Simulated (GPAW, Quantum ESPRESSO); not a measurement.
# Near-edge structure at the Ti L₃ edge of TiSe2 (P-3m1), part 2 of 2

What does one-electron theory with a core hole give for the Ti L₃ edge of TiSe2 (P-3m1)?

GPAW 26.7.0; X-ray absorption from dipole matrix elements to empty bands, plane-wave PAW PBE.

So far. Step 2 (Ground state of the crystal): The mesh shows no gap, so the system is treated as a metal and the core electron is put at the Fermi level (neutral cell). Step 3 (Spectrum without a core hole, Ti atom 3): Main maxima below 30 eV (height): 1.4 eV (6.19), 3.1 eV (4.11) and 9.0 eV (0.64). At an L edge the dipole rule selects empty d (and weakly s) states on the absorber, and the strong line at the onset measures the empty part of its d band.

### 5. Spectrum with XCH, Ti atom 3

The holes are 6.0 Å apart. In GPAW the data set carries the hole's charge, so charge=0 means a charged cell and charge=-1 a neutral one. The excited electron is kept in the cell, where it fills the lowest empty states and screens the hole. After the field has converged, empty bands are computed with the density fixed and the dipole matrix elements are summed.

Contents of xas.py:

```python
import numpy as np
from ase import Atoms
from ase.parallel import parprint, paropen
from gpaw import GPAW, PW, FermiDirac, Mixer, MixerDif, setup_paths
from gpaw.test import gen
setup_paths.insert(0, '.')
gen('Ti', name='fch2p', xcname='PBE', corehole=(2, 1, 1), write_xml=True)
from gpaw.mpi import world
world.barrier()

atoms = Atoms('Se6Ti3',
    cell=[[0, 0, -6.004],
     [5.304, -3.06226583, 0],
     [-5.304, -3.06226583, 0]],
    scaled_positions=[[0.2552, 0, 0.66666667],
     [0.2552, 0.66666667, 0],
     [0.2552, 0.33333333, 0.33333333],
     [0.7448, 0.66666667, 0.66666667],
     [0.7448, 0.33333333, 0],
     [0.7448, 0, 0.33333333],
     [0, 0, 0],
     [0, 0.66666667, 0.33333333],
     [0, 0.33333333, 0.66666667]],
    pbc=True)
atoms.calc = calc = GPAW(legacy_gpaw=True, mode=PW(500, force_complex_dtype=True), xc='PBE', setups={6: 'fch2p'},
    kpts={'size': (4, 5, 5), 'gamma': True}, occupations=FermiDirac(0.1),
    charge=-1, mixer=Mixer(0.1, 5, 50), maxiter=150,
    convergence={'density': 0.0001, 'eigenstates': 1e-6}, txt='scf.txt')
energy = atoms.get_potential_energy() + calc.get_reference_energy()
ef = calc.get_fermi_level()
out = dict(energy=energy, fermi=ef, forces=atoms.get_forces().tolist())
parprint(f'all-electron energy {energy:.4f} eV, Fermi level {ef:.4f} eV')
ev = np.array([[calc.get_eigenvalues(k, s) for k in range(len(calc.get_ibz_k_points()))] for s in range(calc.get_number_of_spins())])
out['homo'], out['lumo'], out['counts'] = ev[ev < ef].max(), ev[ev > ef].min(), sorted(set((ev < ef).sum((0, 2)).tolist()))
out['filled'] = (ev[:, 0] < ef).sum(1).tolist()

from ase.units import Ha
from gpaw.xas import dipole_matrix_elements
nb = int(calc.get_number_of_electrons() / 2) + 134
top, nb = nb, nb + 8 + nb // 12
nscf = calc.fixed_density(kpts={'size': (5, 6, 6), 'gamma': True}, nbands=nb,
    convergence={'bands': top, 'eigenstates': 5e-3}, maxiter=60, txt='nscf.txt')
cell = atoms.cell.array
ops = [cell.T @ U.T @ np.linalg.inv(cell.T) for U in nscf.wfs.kd.symmetry.op_scc]
E = np.arange(-6, 34, 0.1)
fwhm = np.interp(E, [4, 25], [0.9, 3.5])
Y, X, zero, highest = 0, 0, 1e9, 1e9
for spin in range(nscf.get_number_of_spins()):
    wfs = nscf.wfs
    mine = wfs.bd.get_slice()  # this rank's bands
    A = dipole_matrix_elements(wfs.setups[6])
    eps = np.zeros((wfs.kd.nibzkpts, nb))
    d = np.zeros((3, A.shape[1], wfs.kd.nibzkpts, nb), complex)
    for kpt in wfs.kpt_u:
        if kpt.s == spin and 6 in kpt.P_ani:
            eps[kpt.k, mine] = kpt.eps_n * Ha
            d[:, :, kpt.k, mine] = (kpt.weight * wfs.nspins / 2) ** 0.5 * np.inner(A, kpt.P_ani[6])
    world.sum(eps)
    world.sum(d)
    T = np.einsum('amkn,bmkn->abkn', d, d.conj()).real
    T = sum(np.einsum('ai,ijkn,bj->abkn', R, T, R) for R in ops) / len(ops)
    empty = eps > ef
    zero, highest = min(zero, eps[empty].min()), min(highest, eps[:, top - 1].min())
    lines = [(eps, T, empty)] if spin == 0 else lines + [(eps, T, empty)]
for eps, T, empty in lines:
    f = np.einsum('aakn->akn', T).reshape(3, -1)
    x = eps.ravel() - zero
    w = np.interp(x, E, fwhm) / 2.35482
    g = np.exp(-0.5 * ((E[:, None] - x) / w) ** 2) / (w * (2 * np.pi) ** 0.5)
    Y = Y + (f * empty.ravel()) @ g.T
    X = X + (f * ~empty.ravel()) @ g.T
out.update(E=E.round(2).tolist(), xas=Y.tolist(), xes=X.tolist(), zero=zero, valid=highest - zero, nk=len(eps), nb=nb)
for i in range(0, len(E), 10):
    parprint(f'{E[i]:7.2f}', *(f'{v:10.3e}' for v in Y[:, i]))
import json
with paropen('out.json', 'w') as f:
    json.dump(out, f)
```

Command:

```bash
OMP_NUM_THREADS=1 mpirun -n 4 gpaw python xas.py
```

Numbers of over 12 decimals in the logs are rounded to 6 here.

The log of the run:

```text
Input parameters:
  charge: -1
  convergence: {density: 0.0001,
                eigenstates: 1e-06}
  kpts: {gamma: True,
         size: (4, 5, 5)}
  maxiter: 150
  mixer: {backend: pulay,
          beta: 0.1,
          method: separate,
          nmaxold: 5,
          weight: 50}
  mode: {ecut: 500.0,
         force_complex_dtype: True,
         name: pw}
  occupations: {fixmagmom: False,
                name: fermi-dirac,
                width: 0.1}
  setups: {6: fch2p}
  xc: PBE

Initialize ...

[... PAW data sets ...]

Reference energy: -465824.562775  # eV

Spin-paired calculation

[... convergence settings ...]
Symmetries present (total): 4
  [... symmetry matrices ...]

100 k-points: 4 x 5 x 5 Monkhorst-Pack grid + [1/8,0.000000,0.000000]
33 k-points in the irreducible part of the Brillouin zone
       k-points in crystal coordinates                weights
   0:     0.00000000    0.00000000    0.00000000          1/100
   1:     0.00000000    0.20000000   -0.20000000          2/100
   2:     0.00000000    0.20000000    0.00000000          4/100
   3:     0.00000000    0.20000000    0.20000000          2/100
   4:     0.00000000    0.40000000   -0.40000000          2/100
   5:     0.00000000    0.40000000   -0.20000000          4/100
   6:     0.00000000    0.40000000    0.00000000          4/100
   7:     0.00000000    0.40000000    0.20000000          4/100
   8:     0.00000000    0.40000000    0.40000000          2/100
   9:     0.25000000   -0.40000000   -0.40000000          2/100
          ...
  32:     0.50000000    0.40000000    0.40000000          2/100

Wave functions: Plane wave expansion
  Cutoff energy: 500.000 eV
  Number of coefficients (min, max): 4931, 4978
  Pulay-stress correction: 0.000000 eV/Ang^3 (de/decut=0.000000)
  Using FFTW library
  Wavefunction extrapolation:
    Improved wavefunction reuse through dual PAW basis

Occupation numbers: Fermi-Dirac:
  width: 0.1000  # eV

Eigensolver
   Davidson(niter=2)

Densities:
  Coarse grid: 32*32*32 grid
  Fine grid: 64*64*64 grid
  Total Charge: 0.000000

Density mixing:
  Method: separate
  Backend: pulay
  Linear mixing parameter: 0.1
  old densities: 5
  Width of damping distribution: 1.1
  Damping of long wavelength oscillations: 50

[... Hamiltonian set-up ...]
Number of atoms: 9
Number of atomic orbitals: 63
Number of bands in calculation: 48
Number of valence electrons: 73
Bands to converge: occupied

... initialized

Initializing position-dependent things.

Density initialized from atomic densities
Creating initial wave functions:
  48 bands from LCAO basis set

                  Ti
            Ti       Ti

        Se       Se       Se

             Se       Se
                Se

Atomic positions and initial magnetic moments

Positions:
   0 Se    -3.536000   -2.041511   -1.532221    ( 0.0000,  0.0000,  0.0000)
   1 Se     3.536000   -2.041511   -1.532221    ( 0.0000,  0.0000,  0.0000)
   2 Se     0.000000   -2.041511   -1.532221    ( 0.0000,  0.0000,  0.0000)
   3 Se    -0.000000   -4.083021   -4.471779    ( 0.0000,  0.0000,  0.0000)
   4 Se     1.768000   -1.020755   -4.471779    ( 0.0000,  0.0000,  0.0000)
   5 Se    -1.768000   -1.020755   -4.471779    ( 0.0000,  0.0000,  0.0000)
   6 Ti     0.000000    0.000000    0.000000    ( 0.0000,  0.0000,  0.0000)
   7 Ti     1.768000   -3.062266    0.000000    ( 0.0000,  0.0000,  0.0000)
   8 Ti    -1.768000   -3.062266    0.000000    ( 0.0000,  0.0000,  0.0000)

Unit cell:
           periodic     x           y           z      points  spacing
  1. axis:    yes    0.000000    0.000000   -6.004000    32     0.1876
  2. axis:    yes    5.304000   -3.062266    0.000000    32     0.1658
  3. axis:    yes   -5.304000   -3.062266    0.000000    32     0.1658

  Lengths:   6.004000   6.124532   6.124532
  Angles:  120.000000  90.000000  90.000000

Effective grid spacing dv^(1/3) = 0.1812

iter:   1   -95.397323
iter:   2   -68.552628   -0.46  -0.89
iter:   3   -63.998121   -1.37  -1.20
iter:   4   -64.080034   -2.14  -1.33
iter:   5   -64.059500   -2.69  -1.33
iter:   6   -65.007854   -2.33  -1.33
iter:   7   -64.013235   -2.01  -1.28
iter:   8   -63.912786   -0.80  -1.34
[...]
iter:  12   -63.137282   -1.79  -1.85
iter:  13   -63.055864   -2.93  -1.97
iter:  14   -63.051493   -2.72  -2.53
iter:  15   -63.050881c  -4.02  -2.67
iter:  16   -63.050803c  -3.98  -3.08
iter:  17   -63.050865c  -4.38  -3.40
iter:  18   -63.050850c  -5.51  -3.40
iter:  19   -63.050826c  -5.77  -3.51
iter:  20   -63.050853c  -5.38  -3.61
iter:  21   -63.050845c  -5.33  -3.73
iter:  22   -63.050847c  -5.70  -3.73
iter:  23   -63.050840c  -7.34c -3.90
iter:  24   -63.050840c  -6.02c -4.00
iter:  25   -63.050838c  -6.67c -4.20c

Converged after 25 iterations.

Dipole moment: (-0.000000, 0.000000, 0.000000) |e|*Ang

Energy contributions relative to reference atoms: (reference = -465824.562775)

Kinetic:        +85.746017
Potential:      -88.276200
External:        +0.000000
XC:             -59.725909
Entropy (-ST):   -0.210960
Local:           -0.689266
SIC:             +0.000000
--------------------------
Free energy:    -63.156318
Extrapolated:   -63.050838

Showing only first 2 kpts
 Kpt  Band  Eigenvalues  Occupancy
  0    34      6.34565    0.44583
  0    35      6.38530    0.32352
  0    36      6.41426    0.25245
  0    37      6.70369    0.01586

  1    34      5.74281    1.98334
  1    35      6.32807    0.50972
  1    36      6.36913    0.36980
[...]
Fermi level: 6.22078

No gap
No difference between direct/indirect transitions

Forces in eV/Ang:
  0 Se   -0.16283   -0.09400   -0.05203
  1 Se    0.16283   -0.09400   -0.05203
  2 Se    0.00000    0.18800   -0.05205
  3 Se    0.00000   -0.18800    0.05205
  4 Se   -0.16283    0.09400    0.05203
  5 Se    0.16283    0.09400    0.05203
  6 Ti    0.00000    0.00000    0.00000
  7 Ti   -0.00000    0.00000    0.00000
  8 Ti    0.00000    0.00000    0.00000
Scalar-relativistic atomic PBE calculation for Ti (Titanium, Z=22)
Core hole in 2p state (2p occupation: 5.0)
600 radial gridpoints.
|------------------------------------------------|
|------------------------------------------------|
[... the atom generator's iteration count ...]

Energy contributions:
-------------------------
Kinetic:     +843.273121
XC:           -40.033654
Potential:  -1639.482848
-------------------------
Total:       -836.243380

state      eigenvalue         ekin         rmax
-----------------------------------------------
1s^2.0 :  -181.542505   236.300793        0.046
2s^2.0 :   -21.414146    42.339135        0.266
2p^5.0 :   -18.166125    41.094350        0.216
3s^2.0 :    -2.950614     9.255222        0.840
3p^6.0 :    -2.058094     8.090371        0.858
3d^2.0 :    -0.688811     5.427617        0.849
4s^2.0 :    -0.449382     1.306808        2.555
4p^0.0 :    -0.291443     0.926697        3.011
-----------------------------------------------
(units: Bohr and Hartree)

Generating PAW setup
Kinetic energy of the core from tauc = 767.047105
Cutoffs:
rc(s)=2.400
rc(p)=2.000
rc(d)=2.000
rc(vbar)=1.800
rc(comp)=2.300
rc(nct)=2.400

Kinetic energy of the core states: 762.751604
Charge: 1.0
Core electrons: 9.0
Valence electrons: 12.0
Pseudo-core charge: 0.000000
Shape function alpha=1.890
Pseudo-electron charge 5.434361
state    eigenvalue         norm
--------------------------------
3s(2) :    -2.950614     0.231364
4s(2) :    -0.449382     1.015034
3p(6) :    -2.058094     0.355003
4p(0) :    -0.291443     0.967752
3d(2) :    -0.688811     0.405772
*d    :     0.311189
--------------------------------

Diagonalizing with gridspacing h=0.050

state   all-electron     PAW
-------------------------------
3s:      -2.950614    -2.950904
3p:      -2.058094    -2.058758
3d:      -0.688811    -0.689409
*f:                   -0.028747
-------------------------------
all-electron energy -465887.6136 eV, Fermi level 6.2208 eV
[...]
31.00  2.540e-04  2.540e-04  2.357e-04
  32.00  2.586e-04  2.586e-04  2.349e-04
  33.00  2.573e-04  2.573e-04  2.368e-04
```

The Ti L₃ spectrum, Ti atom 3, excited-electron core hole (neutral cell) (energy from the lowest empty level; intensity scaled to a mean of 1 over the first 20 eV; polarised curves are means over the symmetry-equivalent atoms):

```csv
E (eV),isotropic,ε ⊥ c,ε ∥ c
-2.0,0.00,0.00,0.00
-1.5,0.00,0.00,0.00
-1.0,0.06,0.05,0.06
-0.5,1.13,1.06,1.28
0.0,5.16,4.96,5.56
0.5,6.74,7.11,5.99
1.0,5.02,5.69,3.66
1.5,3.78,3.75,3.85
2.0,4.24,3.82,5.08
2.5,4.17,3.82,4.86
3.0,1.97,1.87,2.15
3.5,0.63,0.62,0.64
4.0,0.16,0.15,0.16
4.5,0.02,0.02,0.02
5.0,0.01,0.01,0.01
5.5,0.05,0.06,0.04
6.0,0.12,0.14,0.09
6.5,0.22,0.24,0.17
7.0,0.32,0.35,0.26
7.5,0.40,0.43,0.34
8.0,0.48,0.51,0.41
8.5,0.56,0.60,0.49
9.0,0.60,0.63,0.55
9.5,0.54,0.54,0.55
10.0,0.46,0.44,0.51
10.5,0.42,0.39,0.48
11.0,0.42,0.40,0.45
11.5,0.42,0.41,0.44
12.0,0.40,0.40,0.41
12.5,0.36,0.37,0.36
13.0,0.32,0.33,0.31
13.5,0.30,0.31,0.27
14.0,0.28,0.30,0.26
14.5,0.29,0.29,0.27
15.0,0.30,0.30,0.30
15.5,0.32,0.32,0.33
16.0,0.35,0.34,0.36
16.5,0.36,0.36,0.38
17.0,0.37,0.37,0.38
17.5,0.37,0.37,0.38
18.0,0.37,0.37,0.36
18.5,0.36,0.36,0.36
19.0,0.36,0.37,0.35
19.5,0.36,0.37,0.36
20.0,0.37,0.37,0.37
20.5,0.36,0.36,0.37
21.0,0.36,0.35,0.36
21.5,0.35,0.34,0.36
22.0,0.34,0.33,0.35
22.5,0.33,0.32,0.34
23.0,0.33,0.32,0.33
23.5,0.33,0.33,0.33
24.0,0.33,0.33,0.33
24.5,0.34,0.34,0.34
25.0,0.34,0.34,0.34
25.5,0.35,0.35,0.35
26.0,0.35,0.35,0.35
26.5,0.35,0.35,0.36
27.0,0.35,0.35,0.36
27.5,0.35,0.35,0.36
28.0,0.35,0.35,0.36
28.5,0.36,0.36,0.36
29.0,0.36,0.36,0.35
29.5,0.36,0.36,0.35
30.0,0.36,0.36,0.35
30.5,0.36,0.37,0.35
31.0,0.36,0.37,0.35
31.5,0.37,0.38,0.34
32.0,0.37,0.38,0.34
```

Main maxima below 30 eV (height): 0.4 eV (6.88), 2.3 eV (4.56) and 8.9 eV (0.60). 

The total-energy difference is 456.54 eV. Two terms are added: -1.50 eV, since the hole is spin-paired here and a spin-polarised one costs that much less in the free atom (computed apart); −2.13 eV, a third of the tabulated L₂–L₃ splitting, since the scalar-relativistic hole is their mean. The photon energy is then 452.91 eV. The tabulated edge of the element is 453.8 eV. The functional leaves an error of a few eV in such absolute values.

### 6. With and without the hole

Both curves are counted from their own zero, so only the shift of weight within the empty states shows.

```csv
E (eV),no hole,XCH
-2.0,0.00,0.00
-1.0,0.01,0.06
0.0,1.14,5.16
1.0,4.71,5.02
2.0,3.30,4.24
3.0,4.06,1.97
4.0,1.06,0.16
5.0,0.02,0.01
6.0,0.14,0.12
7.0,0.33,0.32
8.0,0.48,0.48
9.0,0.64,0.60
10.0,0.50,0.46
11.0,0.45,0.42
12.0,0.44,0.40
13.0,0.35,0.32
14.0,0.30,0.28
15.0,0.31,0.30
16.0,0.35,0.35
17.0,0.37,0.37
18.0,0.36,0.37
19.0,0.36,0.36
20.0,0.37,0.37
21.0,0.36,0.36
22.0,0.33,0.34
23.0,0.32,0.33
24.0,0.32,0.33
25.0,0.33,0.34
26.0,0.34,0.35
27.0,0.35,0.35
28.0,0.35,0.35
29.0,0.35,0.36
30.0,0.35,0.36
31.0,0.35,0.36
32.0,0.36,0.37
```

With each curve scaled to its own mean, the area from −2 to 6 eV with the hole is 16.6 against 14.8, and the centre of weight from −1 to 20 eV moves by -0.8 eV; the shape changes all the same, by 66 % r.m.s.

### 7. Runs not followed above

These runs aren't followed: redraws of a spectrum that repeat one shown, runs with a planted fault or a state judged unsound, or a program's part that gave no sound spectrum.

| program | step | status | elapsed |
| --- | --- | --- | --- |
| Quantum ESPRESSO | ground state | converged | 9.2 s |
| Quantum ESPRESSO | no core hole | converged | 5.4 min |
| Quantum ESPRESSO | no core hole, redrawn | converged | 40 s |
| Quantum ESPRESSO | supercell ground state | converged | 32 s |
| Quantum ESPRESSO | core-hole potential | converged | 0.77 s |
| Quantum ESPRESSO | supercell with XCH | converged | 55 s |
| Quantum ESPRESSO | spectrum with XCH | converged | 10 min |
| Quantum ESPRESSO | spectrum with XCH, redrawn | converged | 16 s |
| Quantum ESPRESSO | supercell with XCH | converged | 60 s |
| Quantum ESPRESSO | edge energy | converged | 0 s |

### 8. Results

```json
{
  "absorber and edge": "Ti L₃, atom 3 of the ground-state input (counted from 1)",
  "surroundings": "6 Se at 2.55 Å (octahedral, site symmetry -3m)",
  "highest intensity below 24 eV": "0.4 eV above the zero, height 6.88",
  "photon energy of the zero, with the added terms": "452.9 eV (raw 456.5 eV; uncertain by a few eV)"
}
```

In words: The Ti L₃ edge of atom 3, with 6 Se at 2.55 Å (octahedral, site symmetry -3m), has its highest intensity of the first 24 eV at 0.4 eV above the zero, near 453 eV in photon energy (uncertain by a few eV), 6.9 times the mean level of the first 20 eV (Gaussian full width 0.9 eV up to 4 eV, rising linearly to 3.5 eV at 25 eV). With each curve scaled to its own mean, the area from −2 to 6 eV with the hole is 16.6 against 14.8, and the centre of weight from −1 to 20 eV moves by -0.8 eV; the shape changes all the same, by 66 % r.m.s. At the Ti L₃ edge of atom 3 polarisation matters most near 0.9 eV, where the curves differ by 2.2 on this scale. The same cell was also set up in Quantum ESPRESSO; that part failed, was judged unsound or used a data set known to give false states; its runs are listed without their results. 1 further run of this session is left out of this account as redundant. One-electron theory leaves out the 2p–3d multiplets that shape measured L edges of 3d elements, and the L₂ edge isn't added. The unit cell's mesh shows no gap over 0.35 eV. That is right for a metallic compound; for a small-gap or correlated insulator it would be the fault of the functional or of the assumed magnetic order, and the hole would be screened too well. The holes are only 6.0 Å apart, so the shape is probably not converged with cell size; no larger cell was run here. The structure is a published determination, not relaxed.

[Banner, clock and machine lines of the logs are left out without a mark of their own.]

[Logs are printed without paths, hosts, clocks, repeated set-up lines and the standing remarks that a program may print on its own settings, such as how far it seeks lower states.]

[Hosts, paths, dates, database ids (printed as entryN), source tags and the programs' standing remarks are cut or masked in the printed files.]

[Lists of maxima count a maximum above −3 eV only where it reaches 4 % of the highest in the window and stands out from its surroundings by 2 % of it (1.5 % where it reaches 55 %); shoulders and weaker maxima are passed over, and of the rest the first, up to two pre-edge ones and the few strongest are named.]

[This study's Quantum ESPRESSO runs used version 7.5.]
